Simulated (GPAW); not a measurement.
# A GW run on SnSe2 (P-3m1) in GPAW, with inputs changed

Aim: change inputs of a GW run on SnSe2 (P-3m1) and see what moves.

Calculated with GPAW 26.7.0; PBE and many-body steps on it, plane waves.

Most raw output is cut from this account.

**1. The structure**

Symmetry: P-3m1, No. 164, trigonal system. The conventional cell has a = 3.811 Å, b = 3.811 Å, c = 6.136 Å, α = 90.00°, β = 90.00°, γ = 120.00°. Sn has 6 Se at 2.68 Å nearest. Se has 3 Sn at 2.68 Å nearest. Farther neighbours and most contacts between anions are not listed.

As a file:

```xyz
3
Lattice="3.8110 0.0000 0.0000 -1.9055 3.3004 0.0000 0.0000 0.0000 6.1360" Properties=species:S:1:pos:R:3 pbc="T T T"
Sn    0.0000    0.0000    0.0000
Se    0.0000    2.2003    1.5279
Se    1.9055    1.1001    4.6081
```

The cell and positions come from the Crystallography Open Database and are kept as given unless a step says otherwise.

**2. Base**

This step: GPAW 26.7.0; G0W0 on PBE, plane waves, PAW.

Now the one-shot GW correction: screening in the RPA, then the self-energy of the levels asked for.

run.py reads:

```python
import json
import numpy as np
from gpaw.mpi import world
from gpaw.response.g0w0 import G0W0

gw = G0W0('full.gpw',
    filename='gw',
    kpts=[0, 22],
    bands=(11, 15),
    ecut=60,
    nbands=81,
    integrate_gamma='WS',
    ppa=True)
gw.calculate()
res = {mode: {k: v for k, v in r.items() if k != 'sigma_eskwn'}
       for mode, r in gw.all_results.items()}

if world.rank == 0:
    with open('result.json', 'w') as f:
        json.dump(res, f, default=lambda x: x.tolist())
```

The run is started by

```
> mpirun -n 4 gpaw python run.py
```

Run time: 62 s. Hardware: 4 MPI ranks of Intel Xeon 6975P-C (Granite Rapids), shared host; peak memory 1.2 GiB.

This step gave:

| Property | Result |
| --- | --- |
| G0W0 gap on the points computed | 1.428 eV |
| least direct G0W0 gap on the computed points | 1.835 eV |
| Z at the valence top | 0.7807 |
| Z at the conduction bottom | 0.7992 |
| starting gap on the mesh | 0.8257 eV |
| k of the valence top | 0, 0, 0 |
| k of the conduction bottom | 0.5, 0.5, 0.25 |

The gap on the mesh goes from 0.83 eV to 1.43 eV, a correction of +0.60 eV.

**3. Treatment of q = 0**

Edit run.py of step 2 so:

```diff
@@ -9,5 +9,5 @@
     bands=(11, 15),
-    ecut=60,
-    nbands=81,
-    integrate_gamma='WS',
+    ecut=80,
+    nbands=125,
+    integrate_gamma='reciprocal',
     ppa=True)
```

The run is started by

```
> mpirun -n 4 gpaw python run.py
```

It took 2 min on 4 MPI ranks; peak memory 1.5 GiB; 8.1 min of CPU time.

Numbers from this step:

| Property | Result |
| --- | --- |
| G0W0 gap on the points computed | 1.489 eV |
| least direct G0W0 gap on the computed points | 1.885 eV |
| Z at the valence top | 0.7781 |
| Z at the conduction bottom | 0.7979 |
| starting gap on the mesh | 0.8257 eV |
| k of the valence top | 0, 0, 0 |
| k of the conduction bottom | 0.5, 0.5, 0.25 |

Against G0W0 in GPAW (6×6×4 mesh, 81 bands, screening to 60 eV, Godby-Needs plasmon pole), the gap moves by +0.061 eV.

**4. Point off the mesh**

Edit run.py of step 3 so:

```diff
@@ -7,3 +7,3 @@
     filename='gw',
-    kpts=[0, 22],
+    kpts=[[0.137, 0.291, 0]],
     bands=(11, 15),
@@ -11,3 +11,3 @@
     nbands=125,
-    integrate_gamma='reciprocal',
+    integrate_gamma='WS',
     ppa=True)
```

The run is started by

```
> mpirun -n 4 gpaw python run.py
```

Wall time 12 s (4 MPI ranks); peak memory 0.62 GiB.

The run stopped with an error after 12 s.

The program's words: ValueError: Could not find k-point: [0.137, 0.291, 0]

The fault put into this input: point off the mesh.

**5. The runs together**

Times are wall times on 4 MPI ranks of Intel Xeon 6975P-C (Granite Rapids), shared host, good to a factor of about two.

```csv
run,mesh,bands,screening cutoff (eV),DFT gap (eV),gap on the mesh (eV),direct (eV),time
base,6×6×4,81,60,0.826,1.428,1.835,62 s
treatment of q = 0,6×6×4,125,80,0.826,1.489,1.885,2 min
```

**6. What came out**

```
base               : 1.428 eV
treatment of q = 0 : 1.489 eV
known limits       : not at the basis limit; no spin-orbit coupling; coarse k mesh
```

**Reading.** Treatment of q = 0: +0.061 eV against base (keys changed: ecut_chi, nbands and integrate_gamma; the shift is their joint effect). Bands and cutoff are finite, so the gap is not at the basis limit. The miss can reach some tenths of an eV and take either sign; the mesh is an error of its own. These stock PAW sets were not made for GW; the filled d or f shell of Se lies in the frozen core, which bears on start and correction. In the G0W0 runs levels were corrected at 2 k points alone, so a gap called «on the mesh» is the least over those, and an edge elsewhere would be missed. A denser mesh or path gives a starting gap of 0.74 eV: the GW mesh misses a band edge, so its gaps are not the fundamental one. The 6×6×4 mesh is coarse for this cell, which bears on the long-range parts of exchange and screening. The many-body steps are scalar-relativistic: spin-orbit coupling is not in them.

[Paths, hosts, dates, memory and timing lines, banners, echoed tables and standing remarks are left out of the program output.]

[Logs are printed without paths, hosts, clocks, repeated set-up lines and the standing remarks that a program may print on its own settings, such as how far it seeks lower states.]

[Runs of the session that timed out or met a known fault of the program may be left out.]

[Hosts, paths, dates, database ids (printed as entryN), source tags and the programs' standing remarks are cut or masked in the printed files.]
